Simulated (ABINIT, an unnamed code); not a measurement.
# Converging GW for Rb2Te (Fm-3m) in ABINIT

Wanted: a converged G0W0 gap of Rb2Te (Fm-3m), or an estimate of the limit.

Calculated with ABINIT 10.8.3; LDA and many-body steps on it, plane waves.

### 1. Set-up

It takes space group Fm-3m (No. 225, cubic). Conventional cell: a = 8.562 Å, b = 8.562 Å, c = 8.562 Å, α = 90.00°, β = 90.00°, γ = 90.00°. Nearest to Rb lie 4 Te at 3.71 Å. Nearest to Te lie 8 Rb at 3.71 Å. Farther neighbours and most contacts between anions are not listed.

Coordinates:

```cif
data_structure
_symmetry_space_group_name_H-M 'Fm-3m'
_symmetry_Int_Tables_number 225
_cell_length_a 8.5622
_cell_length_b 8.5622
_cell_length_c 8.5622
_cell_angle_alpha 90.000
_cell_angle_beta 90.000
_cell_angle_gamma 90.000
_cell_volume 627.71
loop_
_atom_site_label
_atom_site_type_symbol
_atom_site_symmetry_multiplicity
_atom_site_Wyckoff_symbol
_atom_site_fract_x
_atom_site_fract_y
_atom_site_fract_z
_atom_site_occupancy
Rb1 Rb 8 c 0.25000 0.75000 0.75000 1
Te1 Te 4 a 0.00000 0.00000 0.00000 1
```

The cell and positions are those that the Materials Project relaxed with its own functionals (PBE, PBE+U or r2SCAN), kept fixed. Spin-orbit coupling is left out unless a step names it.

### 2. Empty states on the mesh, 2×2×2 mesh, 413 bands

This step: ABINIT 10.8.3; DFT, LDA, plane waves, norm-conserving pseudopotentials.

The sums over transitions need many empty states on a uniform mesh; this step solves for them.

Contents of run.abi:

```
acell 3*1.0 Angstrom
rprim 
  -0.000000000000 4.281104429000 4.281104429000
  4.281104429000 -0.000000000000 4.281104429000
  4.281104429000 4.281104429000 -0.000000000000
ntypat 2
znucl 37 52
natom 3
typat 1 1 2
xred 
  0.250000000000 0.250000000000 0.250000000000
  0.750000000000 0.750000000000 0.750000000000
  0.000000000000 0.000000000000 0.000000000000
pp_dirpath "pseudos"
pseudos "Rb.upf, Te.upf"
ecut 39
ngkpt 2 2 2
nshiftk 1
shiftk 0 0 0
kptopt 1
chksymbreak 0
iscf -2
irdden 1
istwfk *1
nband 413
nbdbuf 36
tolwfr 1e-09
nstep 60
prtvol 0
indata_prefix "in"
outdata_prefix "out"
tmpdata_prefix "tmp"
```

Run with:

```
$ OMP_NUM_THREADS=1 mpirun -n 3 abinit run.abi > log
```

Numbers of over 12 decimals in the logs are rounded to 6 here.

What it wrote:

```text
.Version 10.8.3 of ABINIT. v10.8.2 released Aug 2026.

 Symmetries : space group Fm -3 m (#225); Bravais cF (face-center cubic)
[... echo of the input left out ...]
== DATASET  1 ==================================================================
-   mpi_nproc: 3, omp_nthreads: 1 (-1 if OMP is not activated)

--- !DatasetInfo
iteration_state: {dtset: 1, }
dimensions: {natom: 3, nkpt: 3, mband: 413, nsppol: 1, nspinor: 1, nspden: 1, mpw: 12339, }
cutoff_energies: {ecut:  39.0, pawecutdg:  -1.0, }
[...]
3.67461    3.67461    3.67461    3.69081    3.69081    3.69081    3.70147    3.70147
   3.70147    3.74079    3.74093    3.74135    3.75564    3.75716    3.76704    3.76792
   3.76970    3.77153    3.77205    3.77233    3.77525
 prteigrs : prtvol=0 or 1, do not print more k-points.

== END DATASET(S) ==============================================================
================================================================================

 -outvars: echo values of variables after computation  --------
            nband         413
             nkpt           3
          spgroup         225
 [... the other variables as echoed above ...]

 Calculation completed.
```

Elapsed: 7.1 min, on 3 MPI ranks of Intel Xeon 6975P-C (Granite Rapids), shared host; peak memory 0.64 GiB.

Numbers from this step:

| Property | Result |
| --- | --- |
| gap | 1.648 eV |
| k of the valence top | 0.5, 0.5, 0 |
| k of the conduction bottom | 0, 0, 0 |
| least direct gap | 1.851 eV |
| k points computed | 3 |
| lowest point of the top converged band, above the valence top | 94.7590 eV |

On this mesh the gap is 1.648 eV.

The density comes from a self-consistent run that is not shown.

### 3. Screening, 2×2×2 mesh, 65 bands, screening to 62.6 eV

The RPA dielectric matrix is built and inverted for each q.

This step: RPA screening on LDA, plane waves, norm-conserving pseudopotentials.

run.abi, as its differences from that of step 2:

```diff
@@ -21,10 +21,11 @@
 chksymbreak 0
-iscf -2
-irdden 1
 istwfk *1
-nband 413
-nbdbuf 36
-tolwfr 1e-09
-nstep 60
-prtvol 0
+occopt 1
+irdwfk 1
+optdriver 3
+nband 65
+ecuteps 2.3
+inclvkb 2
+awtr 1
+symchi 1
 indata_prefix "in"
```

Run with:

```
$ OMP_NUM_THREADS=1 mpirun -n 4 abinit run.abi > log
```

What it wrote:

```text
.Version 10.8.3 of ABINIT. v10.8.2 released Aug 2026.

 Symmetries : space group Fm -3 m (#225); Bravais cF (face-center cubic)
[... echo of the input left out ...]
== DATASET  1 ==================================================================
-   mpi_nproc: 4, omp_nthreads: 1 (-1 if OMP is not activated)

--- !DatasetInfo
iteration_state: {dtset: 1, }
dimensions: {natom: 3, nkpt: 3, mband: 65, nsppol: 1, nspinor: 1, nspden: 1, mpw: 12339, }
cutoff_energies: {ecut:  39.0, pawecutdg:  -1.0, }
electrons: {nelect:   4.20000000E+01, charge:   0.00000000E+00, occopt:   1.00000000E+00, tsmear:   1.00000000E-02, }

 SCREENING: Calculation of the susceptibility and dielectric matrices

 Based on a program developped by R.W. Godby, V. Olevano, G. Onida, and L. Reining.
 Incorporated in ABINIT by V. Olevano, G.-M. Rignanese, and M. Torrent.
.Using double precision arithmetic ; gwpc =  8

[... cell and pseudopotentials left out ...]
--------------------------------------------------------------------------------

 ==== K-mesh for the wavefunctions ====
 Number of points in the irreducible wedge :     3
[... list of points left out ...]
 Together with 48 symmetry operations and time-reversal symmetry
 yields     8 points in the full Brillouin Zone.

 ==== Q-mesh for the screening function ====
 Number of points in the irreducible wedge :     3
[... list of points left out ...]
 Together with 48 symmetry operations and time-reversal symmetry
 yields     8 points in the full Brillouin Zone.

 setmesh: FFT mesh size selected  =    40x   40x   40
          total number of points  =        64000

 vcoul_init : cutoff-mode = AUXILIARY_FUNCTION
 q-points for optical limit:   1
     1)      0.000010    0.000020    0.000030

- screening: taking advantage of time-reversal symmetry
- Maximum band index for partially occupied states nbvw = 21
- Remaining bands to be divided among processors   nbcw = 44
- Number of bands treated by each node ~11

 Number of electrons calculated from density =   42.0000; Expected =   42.0000
 average of density, n =  0.039660
 r_s =    1.8191
 omega_plasma =   19.2103 [eV]

 calculating chi0 at frequencies [eV] :
  1    0.000000E+00    0.000000E+00
  2    0.000000E+00    1.921026E+01

--------------------------------------------------------------------------------
  q-point number  1        q = ( 0.000000, 0.000000, 0.000000) [r.l.u.]
--------------------------------------------------------------------------------
[... chi0 elements left out ...]
 For q-point:  0.000010 0.000020 0.000030
  dielectric constant =   4.5499
  dielectric constant without local fields =   5.6997

  Average fulfillment of the sum rule on Im[epsilon] for q-point    1 :     36.04  [%]
[... wings left out ...]
  q-point number  2        q = ( 0.500000, 0.000000, 0.000000) [r.l.u.]
--------------------------------------------------------------------------------
[... chi0 elements left out ...]
  Average fulfillment of the sum rule on Im[epsilon] for q-point    2 :     43.09  [%]

 [... 1 further q-points ...]
```

Wall time 9.5 s (4 MPI ranks); peak memory 1.1 GiB; 37 s of CPU time.

Numbers from this step:

```
ε∞ with local fields, on this mesh, along the program's q direction : 4.550
the same without local fields                                       : 5.700
plasma frequency                                                    : 19.21 eV
plane waves in the screening matrix                                 : 169
```

Local fields lower ε∞ by 20 %. On a Γ-centred mesh this coarse the value itself is usually too large, while a short band sum pulls it down.

### 4. 65 bands, 62.6 eV

The self-energy is evaluated for the states that the input lists, and the levels follow from it, in one-shot runs by the linearised quasiparticle equation.

This step: G0W0 on LDA, plane waves, norm-conserving pseudopotentials.

run.abi, as its differences from that of step 3:

```diff
@@ -24,8 +24,17 @@
 irdwfk 1
-optdriver 3
+optdriver 4
 nband 65
+gwcalctyp 0
+ecutsigx 39
+symsigma 1
+nkptgw 2
+kptgw 
+  0.5000000000 0.5000000000 0.0000000000
+  0.0000000000 0.0000000000 0.0000000000
+bdgw 
+  20 23
+  19 24
 ecuteps 2.3
-inclvkb 2
-awtr 1
-symchi 1
+irdscr 1
+ppmodel 1
 indata_prefix "in"
```

What it wrote:

```text
.Version 10.8.3 of ABINIT. v10.8.2 released Aug 2026.

 Symmetries : space group Fm -3 m (#225); Bravais cF (face-center cubic)
[... echo of the input left out ...]
== DATASET  1 ==================================================================
-   mpi_nproc: 4, omp_nthreads: 1 (-1 if OMP is not activated)

--- !DatasetInfo
iteration_state: {dtset: 1, }
dimensions: {natom: 3, nkpt: 3, mband: 65, nsppol: 1, nspinor: 1, nspden: 1, mpw: 12339, }
cutoff_energies: {ecut:  39.0, pawecutdg:  -1.0, }
electrons: {nelect:   4.20000000E+01, charge:   0.00000000E+00, occopt:   1.00000000E+00, tsmear:   1.00000000E-02, }

 SIGMA: Calculation of the GW corrections

 Based on a program developped by R.W. Godby, V. Olevano, G. Onida, and L. Reining.
 Incorporated in ABINIT by V. Olevano, G.-M. Rignanese, and M. Torrent.
.Using double precision arithmetic ; gwpc =  8

[... cell and pseudopotentials left out ...]
--------------------------------------------------------------------------------

 ==== K-mesh for the wavefunctions ====
 Number of points in the irreducible wedge :     3
[... list of points left out ...]
 Together with 48 symmetry operations and time-reversal symmetry
 yields     8 points in the full Brillouin Zone.

 ==== Q-mesh for screening function ====
 Number of points in the irreducible wedge :     3
[... list of points left out ...]
 Together with 48 symmetry operations and time-reversal symmetry
 yields     8 points in the full Brillouin Zone.

 vcoul_init : cutoff-mode = AUXILIARY_FUNCTION
 q-points for optical limit:   1
     1)      0.000010    0.000020    0.000030
 setmesh: FFT mesh size selected  =    72x   72x   72
          total number of points  =       373248

 Number of electrons calculated from density =   42.0000; Expected =   42.0000
 average of density, n =  0.039660
 r_s =    1.8191
 omega_plasma =   19.2103 [eV]

 === KS Band Gaps ===
  >>>> For spin  1
   Minimum direct gap =   1.8515 [eV], located at k-point      :   0.0000  0.0000  0.0000
   Fundamental gap    =   1.6480 [eV], Top of valence bands at :   0.5000  0.5000  0.0000
                                       Bottom of conduction at :   0.0000  0.0000  0.0000
 SIGMA fundamental parameters:
 PLASMON POLE MODEL  1
 number of plane-waves for SigmaX                12339
 number of plane-waves for SigmaC and W            169
 number of plane-waves for wavefunctions         12339
 number of bands                                    65
 number of independent spin polarizations            1
 number of spinorial components                      1
 number of k-points in IBZ                           3
 number of q-points in IBZ                           3
 number of symmetry operations                      48
 number of k-points in BZ                            8
 number of q-points in BZ                            8
 number of frequencies for dSigma/dE                 9
 frequency step for dSigma/dE [eV]                0.25
 number of omega for Sigma on real axis              0
 max omega for Sigma on real axis  [eV]           0.00
 zcut for avoiding poles [eV]                     0.10

 EPSILON^-1 parameters (SCR file):
 dimension of the eps^-1 matrix on file            169
 dimension of the eps^-1 matrix used               169
 number of plane-waves for wavefunctions         12339
 number of bands                                    65
 number of q-points in IBZ                           3
 number of frequencies                               2
 number of real frequencies                          1
 number of imag frequencies                          1

 matrix elements of self-energy operator (all in [eV])

 Perturbative Calculation

--- !SelfEnergy_ee
iteration_state: {dtset: 1, }
kpoint     : [   0.500,    0.500,    0.000, ]
spin       : 1
KS_gap     :    2.845
QP_gap     :    3.669
Delta_QP_KS:    0.825
data: !SigmaeeData |
     Band     E0 <VxcDFT>   SigX SigC(E0)      Z dSigC/dE  Sig(E)    E-E0       E
       20   0.338 -11.563 -13.529   1.859   0.797  -0.255 -11.648  -0.085   0.253
       21   0.338 -11.563 -13.529   1.859   0.797  -0.255 -11.648  -0.085   0.253
       22   3.183  -5.514  -2.124  -2.506   0.836  -0.196  -4.775   0.739   3.923
       23   4.109  -7.358  -3.084  -2.658   0.829  -0.207  -6.019   1.339   5.448

--- !SelfEnergy_ee
iteration_state: {dtset: 1, }
kpoint     : [   0.000,    0.000,    0.000, ]
spin       : 1
KS_gap     :    1.852
QP_gap     :    2.904
Delta_QP_KS:    1.052
data: !SigmaeeData |
     Band     E0 <VxcDFT>   SigX SigC(E0)      Z dSigC/dE  Sig(E)    E-E0       E
       19   0.135 -11.127 -13.066   1.813   0.796  -0.256 -11.227  -0.100   0.035
       20   0.135 -11.127 -13.066   1.813   0.796  -0.256 -11.227  -0.100   0.035
       21   0.135 -11.127 -13.066   1.813   0.796  -0.256 -11.227  -0.100   0.035
       22   1.987  -6.487  -2.827  -2.520   0.835  -0.198  -5.535   0.952   2.938
       23   4.592  -7.471  -3.104  -2.624   0.829  -0.206  -6.026   1.445   6.036
       24   4.592  -7.471  -3.104  -2.624   0.829  -0.206  -6.026   1.445   6.036

== END DATASET(S) ==============================================================
================================================================================

 -outvars: echo values of variables after computation  --------
           etotal      0.0000000000E+00
            nband          65
             nkpt           3
          spgroup         225
 [... the other variables as echoed above ...]

 Calculation completed.
```

Wall time 6 s (4 MPI ranks); peak memory 1.5 GiB.

This step gave:

```yaml
g0w0_gap_on_the_points_computed: 2.685 eV
starting_gap_on_the_mesh: 1.648 eV
k_of_the_valence_top: 0.5, 0.5, 0
k_of_the_conduction_bottom: 0, 0, 0
z_at_the_valence_top: 0.797
z_at_the_conduction_bottom: 0.835
least_direct_g0w0_gap_on_the_computed_points: 2.903 eV
```

The gap on the mesh goes from 1.65 eV to 2.69 eV, a correction of +1.04 eV.

### 5. Screening, 2×2×2 mesh, 166 bands, screening to 114.3 eV

This step: RPA screening on LDA, plane waves, norm-conserving pseudopotentials.

run.abi, as its differences from that of step 4:

```diff
@@ -24,17 +24,8 @@
 irdwfk 1
-optdriver 4
-nband 65
-gwcalctyp 0
-ecutsigx 39
-symsigma 1
-nkptgw 2
-kptgw 
-  0.5000000000 0.5000000000 0.0000000000
-  0.0000000000 0.0000000000 0.0000000000
-bdgw 
-  20 23
-  19 24
-ecuteps 2.3
-irdscr 1
-ppmodel 1
+optdriver 3
+nband 166
+ecuteps 4.2
+inclvkb 2
+awtr 1
+symchi 1
 indata_prefix "in"
```

What it wrote:

```text
.Version 10.8.3 of ABINIT. v10.8.2 released Aug 2026.

 Symmetries : space group Fm -3 m (#225); Bravais cF (face-center cubic)
[... echo of the input left out ...]
== DATASET  1 ==================================================================
-   mpi_nproc: 4, omp_nthreads: 1 (-1 if OMP is not activated)

--- !DatasetInfo
iteration_state: {dtset: 1, }
dimensions: {natom: 3, nkpt: 3, mband: 166, nsppol: 1, nspinor: 1, nspden: 1, mpw: 12339, }
cutoff_energies: {ecut:  39.0, pawecutdg:  -1.0, }
electrons: {nelect:   4.20000000E+01, charge:   0.00000000E+00, occopt:   1.00000000E+00, tsmear:   1.00000000E-02, }

 SCREENING: Calculation of the susceptibility and dielectric matrices

 Based on a program developped by R.W. Godby, V. Olevano, G. Onida, and L. Reining.
 Incorporated in ABINIT by V. Olevano, G.-M. Rignanese, and M. Torrent.
.Using double precision arithmetic ; gwpc =  8

[... cell and pseudopotentials left out ...]
--------------------------------------------------------------------------------

 ==== K-mesh for the wavefunctions ====
 Number of points in the irreducible wedge :     3
[... list of points left out ...]
 Together with 48 symmetry operations and time-reversal symmetry
 yields     8 points in the full Brillouin Zone.

 ==== Q-mesh for the screening function ====
 Number of points in the irreducible wedge :     3
[... list of points left out ...]
 Together with 48 symmetry operations and time-reversal symmetry
 yields     8 points in the full Brillouin Zone.

 setmesh: FFT mesh size selected  =    45x   45x   45
          total number of points  =        91125

 vcoul_init : cutoff-mode = AUXILIARY_FUNCTION
 q-points for optical limit:   1
     1)      0.000010    0.000020    0.000030

- screening: taking advantage of time-reversal symmetry
- Maximum band index for partially occupied states nbvw = 21
- Remaining bands to be divided among processors   nbcw = 145
- Number of bands treated by each node ~36

 Number of electrons calculated from density =   42.0000; Expected =   42.0000
 average of density, n =  0.039660
 r_s =    1.8191
 omega_plasma =   19.2103 [eV]

 calculating chi0 at frequencies [eV] :
  1    0.000000E+00    0.000000E+00
  2    0.000000E+00    1.921026E+01

--------------------------------------------------------------------------------
  q-point number  1        q = ( 0.000000, 0.000000, 0.000000) [r.l.u.]
--------------------------------------------------------------------------------
[... chi0 elements left out ...]
 For q-point:  0.000010 0.000020 0.000030
  dielectric constant =   4.5677
  dielectric constant without local fields =   5.7203

  Average fulfillment of the sum rule on Im[epsilon] for q-point    1 :     60.19  [%]
[... wings left out ...]
  q-point number  2        q = ( 0.500000, 0.000000, 0.000000) [r.l.u.]
--------------------------------------------------------------------------------
[... chi0 elements left out ...]
  Average fulfillment of the sum rule on Im[epsilon] for q-point    2 :     64.63  [%]

 [... 1 further q-points ...]
```

Wall time 28 s (4 MPI ranks); peak memory 1.8 GiB.

Numbers from this step:

| Property | Result |
| --- | --- |
| ε∞ with local fields, on this mesh, along the program's q direction | 4.568 |
| the same without local fields | 5.720 |
| plasma frequency | 19.21 eV |
| plane waves in the screening matrix | 411 |

[end of part 1 of 2]

[Paths, hosts, dates, memory and timing lines, banners, echoed tables and standing remarks are left out of the program output.]

[Logs are printed without paths, hosts, clocks, repeated set-up lines and the standing remarks that a program may print on its own settings, such as how far it seeks lower states.]

[Runs of the session that timed out or met a known fault of the program may be left out.]

[Hosts, paths, dates, database ids (printed as entryN), source tags and the programs' standing remarks are cut or masked in the printed files.]

[G0W0 gaps are taken among the corrected bands and points alone; a level outside them can change the order at an edge.]

[Where the unnamed code stands beside ABINIT at settings called matched, ABINIT's density can come from a denser mesh and the files from another edition; pairs whose starting gaps differed by over 0.03 eV were left out, so agreement reads better than it is.]
